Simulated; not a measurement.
# Rb2PtF6 (P-3m1): V_Rb, q = 0, part 2 of 2

Wanted: the geometry of V_Rb at charge 0 in Rb2PtF6 (P-3m1), and the states that it brings. We take a cell of 54 host atoms with 1 Rb taken out.

Plane-wave PAW DFT, PBEsol; relaxation and single points of a defect supercell.

So far: Set-up; Geometry, PBEsol.

## (3) Single point on the relaxed structure

Level of this step: plane-wave PAW DFT, PBEsol; single point of a neutral defect supercell on the structure relaxed with PBEsol.

This run also reports how far each state near the gap is spread, and the spin density at the nuclei.

q0_M1.point/input.yaml

```yaml
crystal:
  checkpoint: "../q0_M1.relax_smeared.run"
  host: checkpoint
basis:
  ecutwfc: 420
  xc_grid: 2
hamiltonian:
  xc: pbesol
kpoints:
  mp_grid: { grid: [1, 1, 1], shift: [0.25, 0.25, 0.25] }
magnetization:
  spin_polarized: true
  initial_magnetization: 1
  spin_locking: { lock_magnetization: hard }
scf:
  occupations: { method: fermi_dirac, width: 0.01 }
  max_iter: 60
output:
  forces: true
  eigenvalues: true
  charged_corrections:
    epsilon: [2.49, 2.49, 2.36]
    static_epsilon: [6.36, 6.36, 7.24]
    defect_position: [0.333333, 0.333333, 0.355488]
  eigenstates: { localisation: true }
  populations: true
  efg: {}
  band_densities: [{ bands: [v1, v1] }, { bands: [c1, c1] }]
  write_density: true
  write_potential: true
  volumetric_format: npy
checkpoint:
  read: "../q0_M1.relax_smeared.run"
  write: "../q0_M1.point.run"
  compress: false
  write_wavefunctions: false
  write_every: 100000
```

On the command line:

```sh
> dft run input.yaml --threads 4 --pin off --max-ram 6594MiB --backend cpu --events-out ev --progress --plain --runs-dir out
```

Numbers of over 12 decimals in the logs are rounded to 6 here.

Output:

```text
[...]
crystal.checkpoint: the structure is that of <dir>, a `relax` run, at its step 5: its result, under pbesol at a charge of 0 e; 53 atoms read, 0 with a starting moment; crystal.structure_sha256 for this input is
Rb, Pt: output.efg is read without spin–orbit coupling, which moves field gradients at and beside such atoms by some per cent and up to a factor of two; PAW files take it under magnetization.noncollinear and magnetization.spin_orbit
[...]
Crystal: 53 atoms, lattice volume = 884.083 Å³
Basis set: ecut = 420 eV, 17277 PW (Γ), exchange–correlation on 144×144×144 points (8 copies of the dense FFT grid, shifted against one another)
Bands: 283, of which v1, the nominal top of the filled ones, is band 230 counted from 1 (229 counted from 0)
Symmetry: 1 space group operations
[...]
k-points: 1
[...]
Starting moments: Σ|m| = 1 μB on 53 of 53 sites; this step starts from the density that it was given
[...]
SCF iter   1: F=—  HF=-138516.898634 eV  |F-HF|=—  |Δ(HF+E_count)|=         —  Δρ=2.49e-7 (↑5.22e-8 ↓2.49e-7)  dr2=1.38e-9  dr2_m=1.24e-10  M=1.000 μB ∫|m|=1.029 μB  β_m=0.30  ethr=1.00e-12  ⟨swp⟩=3.0  Hψ=1418  notcnv=0
[...]
spin=Collinear: Resta preconditioning applied to the charge; magnetization (m = ρ↑ − ρ↓) channel mixes plain (no charge-response kernel on spin).
SCF iter   2: F=—  HF=-138516.898634 eV  |F-HF|=—  |Δ(HF+E_count)|=  4.66e-10  Δρ=9.49e-7 (↑4.65e-8 ↓9.49e-7)  dr2=2.35e-8  dr2_m=1.74e-9  M=1.000 μB ∫|m|=1.029 μB  β_m=0.18  ethr=1.00e-12  ⟨swp⟩=6.0  Hψ=2248  notcnv=0  recentre
SCF iter   3: F=-138516.898634 eV  HF=-138516.898634 eV  |F-HF|=1.16e-10  |Δ(HF+E_count)|=  4.66e-10  Δρ=8.84e-8 (↑3.39e-8 ↓8.84e-8)  dr2=1.77e-10  dr2_m=1.54e-11  M=1.000 μB ∫|m|=1.029 μB  ethr=1.00e-12  ⟨swp⟩=5.5  Hψ=2234  notcnv=0
SCF 1 converged in 3 iterations: F = -138516.898634 eV  dr2 = 1.77e-10
[...]
WARN: The input density's exchange-correlation potential varies sharply where the density is thin. Do not read a vacuum level from v_tot or v_xc, or from such a field of the output density. [...]
SCF converged after 3 iterations
Magnetization: 1.0000 μB (230.0000 up, 229.0000 down)
Absolute magnetization: 1.0297 μB (∫|ρ↑−ρ↓|, with the PAW one-centre terms)
[...]
Per-site moments (μB) at R_I (Å): [(7.086523084946496e-5, 1.200570), (6.862051912628862e-5, 1.200686), (1.0022618012045388e-5, 1.180489), [... 50 left out ...]
Free energy (F): -138516.898634 eV
[...]
Internal energy: -138516.876511 eV  (E = F + TS)
E sigma→0 (E₀):  -138516.887573 eV
Entropy (-TS):   -0.022122 eV (-0.417 meV/atom)
Fermi energy:    3.732617 (↑ 5.083285, ↓ 3.732617) eV
[...]
--- Forces (eV/Å), atoms counted from 1 ---
  atom   1  Rb    -0.00159783     0.00195883     0.00612079
  atom   2  Rb     0.00106937     0.00080710     0.00458893
  [... 6 atoms left out ...]
  atom   9  F     -0.00601919    -0.00131235    -0.00579539
  [... 1 atom left out ...]
  atom  11  F      0.00388631    -0.00076707    -0.00165641
  atom  12  F     -0.00128853     0.00219384    -0.00012502
  atom  13  F      0.00161424     0.00448646    -0.00086097
  [... 1 atom left out ...]
  atom  15  F     -0.00002783     0.00144160    -0.00023142
  atom  16  F      0.00268052     0.00278396    -0.00332193
  [... 2 atoms left out ...]
  atom  19  F      0.00121696    -0.00240354     0.00980197
  [... 1 atom left out ...]
  atom  21  F      0.00056563     0.00612540     0.00934477
  [... 3 atoms left out ...]
  atom  25  F     -0.00646852    -0.00490273     0.00861198
  [... 26 atoms left out ...]
  atom  52  F      0.00449449     0.00585719    -0.00179744
  [... 1 atom left out ...]
  max |Σ_I F_I| component: 2.79e-6 eV/Å
--- PAW observables at the nuclei: V_zz in 10²¹ V/m², potentials from the cell's mean, atoms counted from 1 ---
  [... 16 lines on atoms farther from the defect left out ...]
  atom   9  F  V_zz =   +22.122054   η = 0.0215   by run symmetry: allowed
            electrostatic potential = -736.426694 V   contact ρ = 3110.610441 e/Å³   contact ρ_s (e/Å³): all electrons +0.005934, valence +0.030730
  [... 2 lines on atoms farther from the defect left out ...]
  atom  11  F  V_zz =   +22.137494   η = 0.0127   by run symmetry: allowed
[...]
atom  12  F  V_zz =   +22.048394   η = 0.0262   by run symmetry: allowed
[...]
atom  13  F  V_zz =   +22.050964   η = 0.0262   by run symmetry: allowed
[...]
atom  15  F  V_zz =   +22.121748   η = 0.0216   by run symmetry: allowed
[...]
atom  16  F  V_zz =   +22.147984   η = 0.0128   by run symmetry: allowed
[...]
atom  19  F  V_zz =   +21.652073   η = 0.0401   by run symmetry: allowed
[...]
atom  21  F  V_zz =   +21.629932   η = 0.0234   by run symmetry: allowed
[...]
atom  25  F  V_zz =   +21.664456   η = 0.0394   by run symmetry: allowed
[...]
atom  52  F  V_zz =   +22.326728   η = 0.0846   by run symmetry: allowed
[...]
--- Band table (eV) ---
[...]
--- Löwdin populations: 53 sites ---
  site symbol       q [e]    m [muB]
     0     Rb      8.1706    -0.0001
     1     Rb      8.1706    -0.0001
  [... 6 atoms left out ...]
     8      F      7.5027     0.0148
  [... 1 atom left out ...]
    10      F      7.5043     0.0138
    11      F      7.5011     0.0173
    12      F      7.5010     0.0173
  [... 1 atom left out ...]
    14      F      7.5028     0.0148
    15      F      7.5042     0.0138
  [... 2 atoms left out ...]
    18      F      7.5005     0.0100
  [... 1 atom left out ...]
    20      F      7.4993     0.0112
  [... 3 atoms left out ...]
    24      F      7.4999     0.0104
  [... 26 atoms left out ...]
    51      F      7.5002     0.0182
  [... 1 atom left out ...]
  spilling = 0.004262 (of n_electrons = 459.000000)
--- Band densities, each state counted as filled ---
  window                                       electrons  max residual (eV)  cut levels
  bands: [v1, v1]                    1.000000 + 1.000000             6.3e-9           0
  bands: [c1, c1]                    1.000000 + 1.000000             1.2e-6           0
```

Elapsed: 28 s, on 4 threads of Arm Neoverse V2, shared host; peak memory 2.6 GiB.

From eigenstates.tsv, first k-point; energies on the run's zero. The participation number counts the atoms that a state is spread over, of 53; bands count from 0.

```
spin  band  energy (eV)  occupation  participation  largest share on  share
down   224        3.672        1.00           19.9              Pt33   0.10
down   225        3.677        1.00           18.3              Pt33   0.14
down   226        3.713        0.88           18.8              Pt35   0.11
down   227        3.722        0.75           19.2              Pt35   0.11
down   228        3.722        0.74           19.9              Pt34   0.09
down   229        3.727        0.64           16.0              Pt33   0.16
down   230        6.519        0.00            8.9               Pt6   0.25
down   231        6.544        0.00            9.8              Pt33   0.20
down   232        6.547        0.00            9.5               Pt7   0.21
down   233        6.559        0.00           10.4              Pt35   0.19
down   234        6.628        0.00           17.8              Pt33   0.12
  up   224        3.604        1.00           19.4               Pt6   0.11
  up   225        3.629        1.00           19.2               Pt6   0.12
  up   226        3.653        1.00           18.1               Pt6   0.13
  up   227        3.654        1.00           16.1               Pt8   0.12
  up   228        3.666        1.00           19.5               Pt7   0.11
  up   229        3.670        1.00           20.1               Pt6   0.10
  up   230        6.492        0.00            9.3               Pt6   0.24
  up   231        6.507        0.00           10.2              Pt33   0.20
  up   232        6.518        0.00           17.2               Pt7   0.12
  up   233        6.524        0.00           17.2              Pt34   0.11
  up   234        6.593        0.00           12.9              Pt33   0.17
```

Valence electrons by atom (Löwdin), nearest atoms first, with the excess over far atoms of the same element, which can also hold differences between inequivalent host sites (the log counts sites from 0):

```
atom  distance from the centre (Å)  electrons  excess
 F25                          3.06      7.500  -0.011
 F21                          3.06      7.499  -0.011
 F19                          3.07      7.500  -0.010
 F13                          3.08      7.501  -0.010
 F15                          3.08      7.503  -0.008
  F9                          3.08      7.503  -0.008
 F11                          3.09      7.504  -0.006
 F12                          3.09      7.501  -0.010
```

The largest moments in the atoms' spheres: Pt33 0.08, Pt34 0.08, Pt35 0.08, Pt6 0.06, Pt8 0.06, Pt7 0.06 μB.

Isotropic hyperfine couplings from the contact spin densities (Fermi contact term with core polarisation, no dipolar part), the largest:

```
atom  isotope  distance from the centre (Å)  contact spin density (e/Å³)  A (MHz)
Pt34    195Pt                          3.77                       -0.688    -99.4
Pt35    195Pt                          3.76                       -0.685    -99.1
Pt33    195Pt                          3.76                       -0.677    -97.9
 Pt6    195Pt                          4.92                       -0.484    -70.0
 Pt8    195Pt                          4.92                       -0.480    -69.4
 Pt7    195Pt                          4.93                       -0.479    -69.2
 F48      19F                          3.14                      0.00723      4.5
 F46      19F                          3.14                      0.00695      4.3
 F52      19F                          3.14                      0.00687      4.3
 F13      19F                          3.08                      0.00624      3.9
```

Spin density in the ac plane at fractional y = 0.333, through the centre, with atoms of Rb and Pt and F within 0.45 Å of it.

Values in units of 1e-2 e/Å³, 13 rows by 16 columns, each cell a mean:
```
0.0 0.0 0.0 0.0 0.0 0.0 0.0 0.0 0.0 0.8 3.6 1.9 0.1 0.5 0.2 0.0
0.0 0.0 0.0 0.0 0.0 0.0 0.0 0.0 0.0 0.1 0.7 0.4 0.3 1.5 0.1 0.0
0.0 0.0 0.0 0.0 0.0 0.0 0.0 0.0 0.0 0.0 0.0 0.0 0.1 0.2 0.0 0.0
0.0 0.0 0.0 0.0 0.0 0.0 0.0 0.0 0.1 0.0 0.0 0.0 0.0 0.0 0.0 0.0
0.0 0.0 0.0 0.0 0.0 0.0 0.0 0.2 2.3 0.4 0.3 0.2 0.0 0.0 0.0 0.0
0.0 0.0 0.0 0.0 0.0 0.0 0.0 0.5 1.2 0.1 3.3 3.3 0.5 0.0 0.0 0.0
0.0 0.0 0.0 0.0 0.0 0.0 0.0 0.0 0.0 1.7 4.5 3.5 0.8 0.1 0.0 0.0
0.0 0.0 0.0 0.0 0.0 0.0 0.0 0.0 0.0 0.4 2.6 1.7 0.1 1.7 0.3 0.0
0.0 0.0 0.0 0.0 0.0 0.0 0.0 0.0 0.0 0.0 0.1 0.0 0.4 1.0 0.0 0.0
0.0 0.0 0.0 0.0 0.0 0.0 0.0 0.0 0.0 0.0 0.0 0.0 0.0 0.0 0.0 0.0
0.0 0.0 0.0 0.0 0.0 0.0 0.0 0.0 0.3 0.0 0.0 0.0 0.0 0.0 0.0 0.0
0.0 0.0 0.0 0.0 0.0 0.0 0.0 0.3 1.5 0.1 1.1 0.9 0.0 0.0 0.0 0.0
0.0 0.0 0.0 0.0 0.0 0.0 0.0 0.2 0.2 0.4 2.9 3.0 0.5 0.0 0.0 0.0
```
Columns run along a (10.3 Å), rows up along c (9.6 Å). Atoms in or near the plane, at fractional coordinates: Rb at (0.02, 0.16), Pt at (0.67, 0.00), F at (0.83, 0.39), F at (0.51, 0.10), Rb at (0.33, 0.86), Rb at (0.01, 0.64), Pt at (0.67, 0.50), F at (0.83, 0.89), F at (0.52, 0.62).

Valence density in the ac plane at fractional y = 0.333, through the centre, with atoms of Rb and Pt and F within 0.45 Å of it. It is the smooth field of the valence electrons, not physical close to the nuclei.

Values in units of 1e0 e/Å³, 13 rows by 16 columns, each cell a mean:
```
0.0 0.0 0.0 0.1 0.5 1.0 0.5 0.1 0.1 1.2 6.2 4.7 1.3 2.6 0.6 0.0
0.0 0.0 0.0 0.2 1.5 1.7 1.5 0.2 0.1 0.2 0.5 0.5 2.3 8.3 1.6 0.1
0.1 0.0 0.0 0.1 1.0 1.6 1.0 0.1 0.0 0.0 0.0 0.0 0.3 0.8 0.2 0.1
1.2 0.5 0.1 0.0 0.1 0.2 0.1 0.2 0.4 0.1 0.0 0.0 0.0 0.0 0.2 0.8
1.7 1.2 0.1 0.0 0.0 0.0 0.1 1.8 7.3 1.5 0.2 0.2 0.1 0.0 0.4 1.8
1.4 0.6 0.1 0.0 0.0 0.0 0.1 1.1 4.1 1.5 3.9 3.5 0.5 0.1 0.2 1.0
0.1 0.1 0.0 0.0 0.0 0.0 0.0 0.1 0.2 1.7 8.5 7.2 1.0 0.5 0.2 0.1
0.0 0.0 0.0 0.0 0.0 0.0 0.0 0.0 0.1 0.4 2.0 1.6 2.4 7.3 1.3 0.1
0.0 0.0 0.0 0.0 0.0 0.0 0.0 0.0 0.0 0.1 0.1 0.1 1.2 3.7 0.7 0.1
0.7 0.3 0.0 0.0 0.0 0.0 0.0 0.0 0.0 0.0 0.0 0.0 0.1 0.1 0.1 0.4
1.7 1.4 0.2 0.0 0.0 0.0 0.0 0.5 1.5 0.3 0.1 0.0 0.0 0.0 0.2 1.5
1.7 1.1 0.1 0.0 0.0 0.0 0.1 2.7 8.6 1.5 0.9 0.8 0.2 0.0 0.2 1.2
0.3 0.1 0.0 0.0 0.0 0.1 0.1 0.6 1.5 1.5 7.2 6.4 0.8 0.1 0.1 0.2
```
Columns run along a (10.3 Å), rows up along c (9.6 Å). Atoms in or near the plane, at fractional coordinates: Rb at (0.02, 0.16), Pt at (0.67, 0.00), F at (0.83, 0.39), F at (0.51, 0.10), Rb at (0.33, 0.86), Rb at (0.01, 0.64), Pt at (0.67, 0.50), F at (0.83, 0.89), F at (0.52, 0.62).

Electrostatic potential energy in the ac plane at fractional y = 0.333, through the centre, with atoms of Rb and Pt and F within 0.45 Å of it. With pseudopotentials it is smooth inside the atoms' cores, unlike the true potential.

Ten even steps from '_' (-81 eV) to '@' (11 eV), each cell a mean:
```
@@@@@@@@@@@@@@@@@@%%%%@@@@@@@@@@%%**::____--##%%@@@@@@@@@@
@@@@@@@@@@@@@@%%**====##%%@@@@@@@@%%++--==**##++++##@@@@@@
@@@@@@@@@@@@@@##::____--##@@@@@@@@@@%%%%%%%%##====++%%@@@@
@@@@@@@@@@@@@@##..____::##@@@@@@@@@@@@@@@@@@%%**++##@@@@@@
@@@@@@@@@@@@@@%%++::::++%%@@@@@@@@@@@@@@@@@@@@@@@@@@@@@@@@
%%@@@@@@@@@@@@@@%%####%%@@@@@@@@@@@@@@@@@@@@@@@@@@@@@@@@@@
++**%%@@@@@@@@@@@@@@@@@@@@@@@@@@@@@@@@@@@@@@@@@@@@@@@@%%**
__..**%%@@@@@@@@@@@@@@@@@@@@####%%@@@@@@@@@@@@@@@@@@%%**..
____==%%@@@@@@@@@@@@@@@@@@%%++==++%%@@@@@@@@@@@@@@@@%%==__
__::**%%@@@@@@@@@@@@@@@@@@%%++==++%%##**##%%@@@@@@@@%%**::
**##%%@@@@@@@@@@@@@@@@@@@@@@%%####**--..::++%%@@@@@@@@%%##
@@@@@@@@@@@@@@@@@@@@@@@@@@@@@@@@%%++..____--##@@@@@@@@@@@@
@@@@@@@@@@@@@@@@@@@@@@@@@@@@@@@@%%**::__..==##%%%%@@@@@@@@
@@@@@@@@@@@@@@@@@@@@@@@@@@@@@@@@@@%%**==++####++++##@@@@@@
@@@@@@@@@@@@@@@@@@@@@@@@@@@@@@@@@@@@%%%%%%@@##====++@@@@@@
@@@@@@@@@@@@@@@@@@@@@@@@@@@@@@@@@@@@@@@@@@@@%%**++##@@@@@@
@@@@@@@@@@@@@@@@@@@@@@@@@@@@@@@@@@@@@@@@@@@@@@@@@@@@@@@@@@
%%%%%%@@@@@@@@@@@@@@@@@@@@@@@@@@@@@@@@@@@@@@@@@@@@@@@@@@%%
::--**%%@@@@@@@@@@@@@@@@@@@@@@@@@@@@@@@@@@@@@@@@@@@@@@%%++
____--%%@@@@@@@@@@@@@@@@@@@@%%%%@@@@@@@@@@@@@@@@@@@@@@**..
____--%%@@@@@@@@@@@@@@@@@@%%++++**@@@@@@@@@@@@@@@@@@@@**..
::--**%%@@@@@@@@@@@@@@@@@@##====++%%%%####%%@@@@@@@@@@%%++
%%%%%%@@@@@@@@@@@@@@@@@@@@@@****####==::--++%%@@@@@@@@@@%%
@@@@@@@@@@@@@@@@@@@@@@@@@@@@@@@@%%++..____--##@@@@@@@@@@@@
```
Columns run along a (10.3 Å; values clipped at the 3rd and 97th percentile), rows up along c (9.6 Å). Atoms in or near the plane, at fractional coordinates: Rb at (0.02, 0.16), Pt at (0.67, 0.00), F at (0.83, 0.39), F at (0.51, 0.10), Rb at (0.33, 0.86), Rb at (0.01, 0.64), Pt at (0.67, 0.50), F at (0.83, 0.89), F at (0.52, 0.62).

From the caveats of place-levels on the PBEsol run of this state at one point at (¼, ¼, ¼), each cut to its opening words:

- charge 0 (1 μB): its displacements don't fall off away from the defect: farther atoms stand 0.052 Å off the host's places
- charge 0 (1 μB): flagged: stability check not made

## (4) Results

- charge: 0
- total moment: 1.00 μB, locked in the input
- energy gained in the first finished relaxation of this state as set up: 1.20 eV, from the randomly displaced start
- largest displacement from the ideal sites: 0.24 Å
- atoms nearest to the centre: F 3.06, F 3.06, F 3.07, F 3.08, F 3.08, F 3.08, F 3.09, F 3.09, F 3.09 Å
- states at the filling edge: filled in part
- largest moment in an atom's sphere: 0.08 μB on Pt33; 2 others come within a tenth of that

In words: At charge 0 the cell relaxes by 1.20 eV from its start (a figure that depends in part on that start) in its first finished relaxation; after the last one (PBEsol) atoms stand up to 0.24 Å from the ideal sites. place-levels (PBEsol) holds charge 0 at 1 μB, and puts (+1/0) at 0.00 eV (with band filling) and (0/−1) at 0.20 eV above the valence top, with a gap of 2.67 eV. The energy fell by 1.196 eV from the randomly displaced start; against the sites as typed, Rb5 ends farthest off, by 0.24 Å, once the mean shift is taken out. Under PBEsol at one point at (¼, ¼, ¼), some levels at the filling edge are filled in part, under a smearing of 0.01 eV. Fixed occupations did not converge here, and a width of 0.01 eV did. Limits: one k-point off the zone centre stands for the whole zone; PBEsol makes the gap too small and tends to spread out bound carriers; spin–orbit coupling, which can matter with heavy atoms, is left out.

[Logs are printed without paths, hosts, clocks, repeated set-up lines and the standing remarks that a program may print on its own settings, such as how far it seeks lower states.]

[Hosts, paths, dates, database ids (printed as entryN), source tags and the programs' standing remarks are cut or masked in the printed files.]

[A defect's name tells the site on which it was built; relaxed atoms can leave that site.]

[For some hosts the program warned that the k-mesh of the response run may be too coarse for force constants and the static dielectric constant; such warnings are not shown here.]
